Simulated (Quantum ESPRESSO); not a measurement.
**LaMnSi2: magnetism against volume**

Aim: follow moments and order energies of LaMnSi2 with volume.

Program: Quantum ESPRESSO 7.5. Level of theory: PBE; plane waves with GBRV 1.5 PBE potentials, no spin-orbit coupling. Results are calculated unless marked as measured.

**1. Set-up**

The structure is orthorhombic, space group Cmcm (No. 63). Conventional cell: a = 4.191 Å, b = 17.680 Å, c = 4.073 Å, α = 90.00°, β = 90.00°, γ = 90.00°. La has 11 Si at 3.11 to 3.73 Å and 4 Mn at 3.28 to 3.30 Å nearest. Nearest to Mn lie 4 Si at 2.33 to 2.42 Å and 4 Mn at 2.92 Å and 4 La at 3.28 to 3.30 Å. Si has 3 Si at 2.46 to 2.58 Å and 6 La at 3.11 to 3.38 Å nearest. Nearest to Si lie 4 Mn at 2.33 to 2.42 Å and 5 Si at 2.46 to 3.74 Å and 5 La at 3.24 to 3.73 Å. Farther neighbours are not listed.

The cell comes from the Crystallography Open Database.

**2. Volume 0.92, ferro ++**

All lengths scale alike; the factor is that of the volume. Atoms keep their fractional places. Seeded atoms are those given a starting moment.

File pw.in:

```
&CONTROL
  calculation = 'scf'
  prefix = 'pwscf'
  outdir = './tmp'
  pseudo_dir = './pseudo'
  disk_io = 'nowf'
  tprnfor = .true.
  tstress = .true.
/
&SYSTEM
  ibrav = 0
  nat = 8
  ntyp = 3
  ecutwfc = 40
  ecutrho = 280
  nbnd = 49
  occupations = 'smearing'
  smearing = 'fd'
  degauss = 0.00367493
  nspin = 2
  starting_magnetization(1) = 0
  starting_magnetization(2) = 0.2333
  starting_magnetization(3) = 0
/
&ELECTRONS
  conv_thr = 1.6d-08
  electron_maxstep = 150
  mixing_beta = 0.3
/
ATOMIC_SPECIES
La    138.9055 la_pbe_v1.uspp.F.UPF
Mn     54.9380 mn_pbe_v1.5.uspp.F.UPF
Si     28.0850 si_pbe_v1.uspp.F.UPF
CELL_PARAMETERS angstrom
   2.0380598853   -8.5976852238    0.0000000000
   2.0380598853    8.5976852238    0.0000000000
   0.0000000000    0.0000000000    3.9613542892
ATOMIC_POSITIONS crystal
La      0.8948000000    0.1052000000    0.2500000000
La      0.1052000000    0.8948000000    0.7500000000
Mn      0.2522000000    0.7478000000    0.2500000000
Mn      0.7478000000    0.2522000000    0.7500000000
Si      0.5450000000    0.4550000000    0.2500000000
Si      0.4550000000    0.5450000000    0.7500000000
Si      0.6840000000    0.3160000000    0.2500000000
Si      0.3160000000    0.6840000000    0.7500000000
K_POINTS automatic
8 8 8 0 0 0
```

On the command line:

```bash
$ OMP_NUM_THREADS=1 mpirun -n 4 pw.x -nk 4 -in pw.in > pw.out
```

Output:

```text
Program PWSCF v.7.5 starts

     Message from routine setup:
     using ibrav=0 with symmetry is DISCOURAGED, use correct ibrav instead

     K-points division:     npool     =       4
     Subspace diagonalization in iterative solution of the eigenvalue problem:

     bravais-lattice index     =            0
     lattice parameter (alat)  =      16.6975  a.u.
     unit-cell volume          =     936.8472 (a.u.)^3
     number of atoms/cell      =            8
     number of atomic types    =            3
     number of electrons       =        68.00
     number of Kohn-Sham states=           49
     kinetic-energy cutoff     =      40.0000  Ry
     charge density cutoff     =     280.0000  Ry
     scf convergence threshold =      1.6E-08
     mixing beta               =       0.3000
     number of iterations used =            8  plain     mixing
     Exchange-correlation= SLA  PW   PBE  PBE
                           (   1   4   3   4   0   0   0)

     celldm(1)=  16.697511  celldm(2)=   0.000000  celldm(3)=   0.000000
     celldm(4)=   0.000000  celldm(5)=   0.000000  celldm(6)=   0.000000

     crystal axes: (cart. coord. in units of alat)
               a(1) = (   0.230656  -0.973035   0.000000 )
               a(2) = (   0.230656   0.973035   0.000000 )
               a(3) = (   0.000000   0.000000   0.448323 )

     reciprocal axes: (cart. coord. in units 2 pi/alat)
               b(1) = (  2.167734 -0.513856  0.000000 )
               b(2) = (  2.167734  0.513856 -0.000000 )
               b(3) = ( -0.000000  0.000000  2.230536 )

     PseudoPot. # 1 for La read from file:
     la_pbe_v1.uspp.F.UPF
     Pseudo is Ultrasoft + core correction, Zval = 11.0

     PseudoPot. # 2 for Mn read from file:
     mn_pbe_v1.5.uspp.F.UPF
     Pseudo is Ultrasoft + core correction, Zval = 15.0

     PseudoPot. # 3 for Si read from file:
     si_pbe_v1.uspp.F.UPF
     Pseudo is Ultrasoft + core correction, Zval =  4.0

     atomic species   valence    mass     pseudopotential
     La               11.00   138.90550     La( 1.00)
     Mn               15.00    54.93800     Mn( 1.00)
     Si                4.00    28.08500     Si( 1.00)

     Starting magnetic structure
     atomic species   magnetization
     La              0.000
     Mn              0.233
     Si              0.000

      8 Sym. Ops., with inversion, found ( 4 have fractional translation)

   Cartesian axes

     site n.     atom                  positions (alat units)
         1        La     tau(   1) = (   0.2306556  -0.7683088   0.1120807  )
         2        La     tau(   2) = (   0.2306556   0.7683088   0.3362421  )
         3        Mn     tau(   3) = (   0.2306556   0.4822364   0.1120807  )
         4        Mn     tau(   4) = (   0.2306556  -0.4822364   0.3362421  )
         5        Si     tau(   5) = (   0.2306556  -0.0875732   0.1120807  )
         6        Si     tau(   6) = (   0.2306556   0.0875732   0.3362421  )
         7        Si     tau(   7) = (   0.2306556  -0.3580770   0.1120807  )
         8        Si     tau(   8) = (   0.2306556   0.3580770   0.3362421  )

     number of k points=   105  Fermi-Dirac smearing, width (Ry)=  0.0037

     Number of k-points >= 100: set verbosity='high' to print them.

     Dense  grid:    74141 G-vectors     FFT dimensions: (  90,  90,  40)

     Smooth grid:    31969 G-vectors     FFT dimensions: (  72,  72,  32)

     Check: negative core charge=   -0.000017
     Generating pointlists ...
     new r_m :   0.1412 (alat units)  2.3577 (a.u.) for type    1
     new r_m :   0.1057 (alat units)  1.7650 (a.u.) for type    2
     new r_m :   0.1057 (alat units)  1.7650 (a.u.) for type    3

     Initial potential from superposition of free atoms

     starting charge      66.9330, renormalised to      68.0000

     negative rho (up, down):  7.005E-02 7.016E-02
     Starting wfcs are   82 randomized atomic wfcs

     Self-consistent Calculation

     iteration #  1     ecut=    40.00 Ry     beta= 0.30
     Davidson diagonalization with overlap
     ethr =  1.00E-02,  avg # of iterations =  2.1

     negative rho (up, down):  6.487E-02 6.408E-02

     total energy              =    -665.57956195 Ry
     estimated scf accuracy    <       2.30111628 Ry

     total magnetization       =     3.99 Bohr mag/cell
     absolute magnetization    =     4.68 Bohr mag/cell

     iteration #  2     ecut=    40.00 Ry     beta= 0.30
     Davidson diagonalization with overlap
     ethr =  3.38E-03,  avg # of iterations =  3.6

     negative rho (up, down):  5.944E-02 5.876E-02

     total energy              =    -665.16739872 Ry
     estimated scf accuracy    <      10.91548503 Ry

     total magnetization       =     4.80 Bohr mag/cell
     absolute magnetization    =     5.19 Bohr mag/cell

     [... further iterations left out ...]

     iteration # 17     ecut=    40.00 Ry     beta= 0.30
     Davidson diagonalization with overlap
     ethr =  3.12E-11,  avg # of iterations =  4.3

     negative rho (up, down):  4.940E-02 4.848E-02

     total energy              =    -666.25193159 Ry
     estimated scf accuracy    <       0.00000002 Ry

     total magnetization       =     3.24 Bohr mag/cell
     absolute magnetization    =     3.75 Bohr mag/cell

     iteration # 18     ecut=    40.00 Ry     beta= 0.30
     Davidson diagonalization with overlap
     ethr =  2.57E-11,  avg # of iterations =  2.8

     negative rho (up, down):  4.940E-02 4.848E-02

     Magnetic moment per site  (integrated on atomic sphere of radius R)
     atom   1 (R=0.141)  charge=  8.2182  magn= -0.0013
     atom   2 (R=0.141)  charge=  8.2182  magn= -0.0013
     atom   3 (R=0.106)  charge= 12.8745  magn=  1.5628
     atom   4 (R=0.106)  charge= 12.8745  magn=  1.5628
     atom   5 (R=0.106)  charge=  1.6228  magn= -0.0031
     atom   6 (R=0.106)  charge=  1.6228  magn= -0.0031
     atom   7 (R=0.106)  charge=  1.7390  magn= -0.0517
     atom   8 (R=0.106)  charge=  1.7390  magn= -0.0517

     End of self-consistent calculation

     Number of k-points >= 100: set verbosity='high' to print the bands.

     the Fermi energy is    13.2028 ev

!    total energy              =    -666.25193160 Ry
     estimated scf accuracy    <          4.1E-09 Ry
     smearing contrib. (-TS)   =      -0.00241158 Ry
     internal energy E=F+TS    =    -666.24952002 Ry

     The total energy is F=E-TS. E is the sum of the following terms:
     one-electron contribution =    -410.79138690 Ry
     hartree contribution      =     240.23387543 Ry
     xc contribution           =    -169.62498926 Ry
     ewald contribution        =    -326.06701929 Ry

     total magnetization       =     3.24 Bohr mag/cell
     absolute magnetization    =     3.76 Bohr mag/cell

     convergence has been achieved in  18 iterations

     negative rho (up, down):  4.940E-02 4.848E-02

     Forces acting on atoms (cartesian axes, Ry/au):

     atom    1 type  1   force =     0.00000000   -0.01440768    0.00000000
     atom    2 type  1   force =     0.00000000    0.01440768    0.00000000
     atom    3 type  2   force =     0.00000000    0.02581788    0.00000000
     atom    4 type  2   force =    -0.00000000   -0.02581788   -0.00000000
     atom    5 type  3   force =    -0.00000000    0.07236701    0.00000000
     atom    6 type  3   force =     0.00000000   -0.07236701    0.00000000
     atom    7 type  3   force =    -0.00000000    0.01171675    0.00000000
     atom    8 type  3   force =     0.00000000   -0.01171675    0.00000000

     Total force =     0.111789     Total SCF correction =     0.000039

     Computing stress (Cartesian axis) and pressure

     negative rho (up, down):  4.940E-02 4.848E-02
          total   stress  (Ry/bohr**3)                   (kbar)     P=       95.98
   0.00060445   0.00000000   0.00000000           88.92        0.00        0.00
   0.00000000   0.00062934   0.00000000            0.00       92.58        0.00
   0.00000000   0.00000000   0.00072365            0.00        0.00      106.45

=------------------------------------------------------------------------------=
   JOB DONE.
=------------------------------------------------------------------------------=
```

Wall time 12 min (4 MPI ranks of Arm Neoverse V1, shared host); peak memory 1.8 GiB; 50 min of CPU time.

Spin moment in the atom's sphere by atom:

```tsv
atom	spin moment in the atom's sphere (μB)
La1	0.00
La2	0.00
Mn3	1.56
Mn4	1.56
Si5	0.00
Si6	0.00
Si7	-0.05
Si8	-0.05
```

Numbers from this step:

* smearing term TS: 0.03281 eV
* pressure: 9.598 GPa
* magnetization: 3.242 μB
* absolute magnetization: 3.755 μB
* final state: ferromagnetic

**3. Volume 0.92, antiferro +-**

Edit pw.in of step 2 so:

```diff
@@ -12,6 +12,6 @@
   nat = 8
-  ntyp = 3
+  ntyp = 4
   ecutwfc = 40
   ecutrho = 280
-  nbnd = 49
+  nbnd = 46
   occupations = 'smearing'
@@ -22,3 +22,4 @@
   starting_magnetization(2) = 0.2333
-  starting_magnetization(3) = 0
+  starting_magnetization(3) = -0.2333
+  starting_magnetization(4) = 0
 /
@@ -31,3 +32,4 @@
 La    138.9055 la_pbe_v1.uspp.F.UPF
-Mn     54.9380 mn_pbe_v1.5.uspp.F.UPF
+Mn1    54.9380 mn_pbe_v1.5.uspp.F.UPF
+Mn2    54.9380 mn_pbe_v1.5.uspp.F.UPF
 Si     28.0850 si_pbe_v1.uspp.F.UPF
@@ -40,4 +42,4 @@
 La      0.1052000000    0.8948000000    0.7500000000
-Mn      0.2522000000    0.7478000000    0.2500000000
-Mn      0.7478000000    0.2522000000    0.7500000000
+Mn1     0.2522000000    0.7478000000    0.2500000000
+Mn2     0.7478000000    0.2522000000    0.7500000000
 Si      0.5450000000    0.4550000000    0.2500000000
```

Output:

```text
     [... lines left out ...]
Program PWSCF v.7.5 starts
     [... lines left out ...]
     number of atoms/cell      =            8
     [... lines left out ...]
     number of electrons       =        68.00
     number of Kohn-Sham states=           46
     kinetic-energy cutoff     =      40.0000  Ry
     charge density cutoff     =     280.0000  Ry
     scf convergence threshold =      1.6E-08
     [... lines left out ...]
      4 Sym. Ops. (no inversion) found ( 2 have fractional translation)
     [... lines left out ...]
     number of k points=   105  Fermi-Dirac smearing, width (Ry)=  0.0037
     [... lines left out ...]
     iteration # 32     ecut=    40.00 Ry     beta= 0.30
     [... lines left out ...]
     Magnetic moment per site  (integrated on atomic sphere of radius R)
     atom   1 (R=0.141)  charge=  8.2182  magn= -0.0015
     atom   2 (R=0.141)  charge=  8.2182  magn=  0.0015
     atom   3 (R=0.106)  charge= 12.8795  magn=  1.6159
     atom   4 (R=0.106)  charge= 12.8794  magn= -1.6167
     atom   5 (R=0.106)  charge=  1.6226  magn=  0.0026
     atom   6 (R=0.106)  charge=  1.6226  magn= -0.0026
     atom   7 (R=0.106)  charge=  1.7449  magn=  0.0030
     atom   8 (R=0.106)  charge=  1.7449  magn= -0.0030
     [... lines left out ...]
     the Fermi energy is    13.2557 ev
!    total energy              =    -666.23145783 Ry
     estimated scf accuracy    <          5.6E-09 Ry
     smearing contrib. (-TS)   =      -0.00488034 Ry
     [... lines left out ...]
     total magnetization       =    -0.00 Bohr mag/cell
     absolute magnetization    =     4.03 Bohr mag/cell
     convergence has been achieved in  32 iterations
     [... lines left out ...]
     Total force =     0.109837     Total SCF correction =     0.000147
     [... lines left out ...]
```

Wall time 19 min (4 MPI ranks); peak memory 1.8 GiB.

The run was cut off at the time limit after its SCF loop had closed; no result of it is taken.

**4. Volume 0.92, no spin polarisation**

Edit pw.in of step 3 so:

```diff
@@ -12,3 +12,3 @@
   nat = 8
-  ntyp = 4
+  ntyp = 3
   ecutwfc = 40
@@ -19,7 +19,2 @@
   degauss = 0.00367493
-  nspin = 2
-  starting_magnetization(1) = 0
-  starting_magnetization(2) = 0.2333
-  starting_magnetization(3) = -0.2333
-  starting_magnetization(4) = 0
 /
@@ -32,4 +27,3 @@
 La    138.9055 la_pbe_v1.uspp.F.UPF
-Mn1    54.9380 mn_pbe_v1.5.uspp.F.UPF
-Mn2    54.9380 mn_pbe_v1.5.uspp.F.UPF
+Mn     54.9380 mn_pbe_v1.5.uspp.F.UPF
 Si     28.0850 si_pbe_v1.uspp.F.UPF
@@ -42,4 +36,4 @@
 La      0.1052000000    0.8948000000    0.7500000000
-Mn1     0.2522000000    0.7478000000    0.2500000000
-Mn2     0.7478000000    0.2522000000    0.7500000000
+Mn      0.2522000000    0.7478000000    0.2500000000
+Mn      0.7478000000    0.2522000000    0.7500000000
 Si      0.5450000000    0.4550000000    0.2500000000
```

Output:

```text
     [... lines left out ...]
Program PWSCF v.7.5 starts
     [... lines left out ...]
     number of atoms/cell      =            8
     [... lines left out ...]
     number of electrons       =        68.00
     number of Kohn-Sham states=           46
     kinetic-energy cutoff     =      40.0000  Ry
     charge density cutoff     =     280.0000  Ry
     scf convergence threshold =      1.6E-08
     [... lines left out ...]
      8 Sym. Ops., with inversion, found ( 4 have fractional translation)
     [... lines left out ...]
     number of k points=   105  Fermi-Dirac smearing, width (Ry)=  0.0037
     [... lines left out ...]
     iteration # 13     ecut=    40.00 Ry     beta= 0.30
     [... lines left out ...]
     the Fermi energy is    13.1398 ev
!    total energy              =    -666.22779610 Ry
     estimated scf accuracy    <       0.00000001 Ry
     smearing contrib. (-TS)   =      -0.00492436 Ry
     [... lines left out ...]
     convergence has been achieved in  13 iterations
     [... lines left out ...]
     Total force =     0.117849     Total SCF correction =     0.000172
     [... lines left out ...]
          total   stress  (Ry/bohr**3)                   (kbar)     P=       76.52
     [... lines left out ...]
```

Run time: 4.6 min. Hardware: 4 MPI ranks; peak memory 1.3 GiB.

This step gave:

* smearing term TS: 0.06700 eV
* pressure: 7.652 GPa
* final state: non-magnetic (no spin polarisation)

**5. Volume 1.04, no spin polarisation**

Edit pw.in of step 4 so:

```diff
@@ -30,5 +30,5 @@
 CELL_PARAMETERS angstrom
-   2.0380598853   -8.5976852238    0.0000000000
-   2.0380598853    8.5976852238    0.0000000000
-   0.0000000000    0.0000000000    3.9613542892
+   2.1230755307   -8.9563291298    0.0000000000
+   2.1230755307    8.9563291298    0.0000000000
+   0.0000000000    0.0000000000    4.1265982518
 ATOMIC_POSITIONS crystal
```

Output:

```text
     [... lines left out ...]
Program PWSCF v.7.5 starts
     [... lines left out ...]
     number of atoms/cell      =            8
     [... lines left out ...]
     number of electrons       =        68.00
     number of Kohn-Sham states=           46
     kinetic-energy cutoff     =      40.0000  Ry
     charge density cutoff     =     280.0000  Ry
     scf convergence threshold =      1.6E-08
     [... lines left out ...]
      8 Sym. Ops., with inversion, found ( 4 have fractional translation)
     [... lines left out ...]
     number of k points=   105  Fermi-Dirac smearing, width (Ry)=  0.0037
     [... lines left out ...]
     iteration # 10     ecut=    40.00 Ry     beta= 0.30
     [... lines left out ...]
[key lines of the parts left out:]
total energy              =    -666.22706262 Ry
```

The job ended after 3.5 min (4 MPI ranks; peak memory 1.5 GiB).

Residual by cycle:

cycle, log10 residual and a bar from the least value:
```
        1        1.7 #######################
        2        3.0 ##############################
        3        1.3 #####################
        4        0.1 ###############
        5        0.1 ###############
        6       -1.2 #########
        7       -1.6 ######
        8       -2.4 ###
        9       -2.9
```

The run was cut off at its time limit.

After 9 cycles the residual stands at 0.0013.

**6. All points**

The runs not shown differ from these in the moved quantity alone.

Final states:

```tsv
volume	ferro ++	antiferro +-	no spin polarisation
0.92	ferromagnetic	-	non-magnetic
0.96	ferromagnetic	antiferromagnetic	non-magnetic
1	ferromagnetic	antiferromagnetic	non-magnetic
1.04	-	-	-
1.08	-	-	-
```

The largest site moment by volume:

```tsv
volume (factor)	ferro ++ (μB)	antiferro +- (μB)
0.9200	1.56	-
0.9600	1.66	1.98
1.0000	1.74	2.23
1.0400	-	-
1.0800	-	-
```

Table of energy less that of the parallel start by volume; values in meV a seeded atom:

```tsv
volume (factor)	antiferro +-	no spin polarisation
0.9200	-	164
0.9600	120	201
1.0000	87.9	238
1.0400	-	-
1.0800	-	-
```

The energy over the lowest by volume; values in meV an atom:

```tsv
volume (factor)	ferro ++	antiferro +-	no spin polarisation
0.9200	38.8	-	79.9
0.9600	7.30	37.4	57.6
1.0000	0	22.0	59.5
1.0400	-	-	-
1.0800	-	-	-
```

**7. Results**

```json
{
  "moment, parallel start": "1.56 to 1.74 μB",
  "states met from these starts": "antiferromagnetic and ferromagnetic"
}
```

In words: The moment of the parallel start goes from 1.56 μB at 0.92 to 1.74 μB at 1. The net moment of the cell goes from 3.24 to 3.47 μB. The radius of the spheres follows the nearest distance, so part of the change of the site moments is the spheres'. The largest moment of the start antiferro +- lies between 1.98 and 2.23 μB. Dashes mark runs that did not finish or were not started for lack of time. The start antiferro +- lies over the parallel one at every finished point, by 87.9 to 120 meV a seeded atom.

[Logs and program files are shortened in this print: banners, set-up blocks, solver, clock and traceback lines can be left out without a mark of their own.]

[Logs are printed without paths, hosts, clocks, repeated set-up lines and the standing remarks that a program may print on its own settings, such as how far it seeks lower states.]

[Hosts, paths, dates, database ids (printed as entryN), source tags and the programs' standing remarks are cut or masked in the printed files.]

[Where a cell is said to come from a database of computed structures, the database is the Materials Project.]
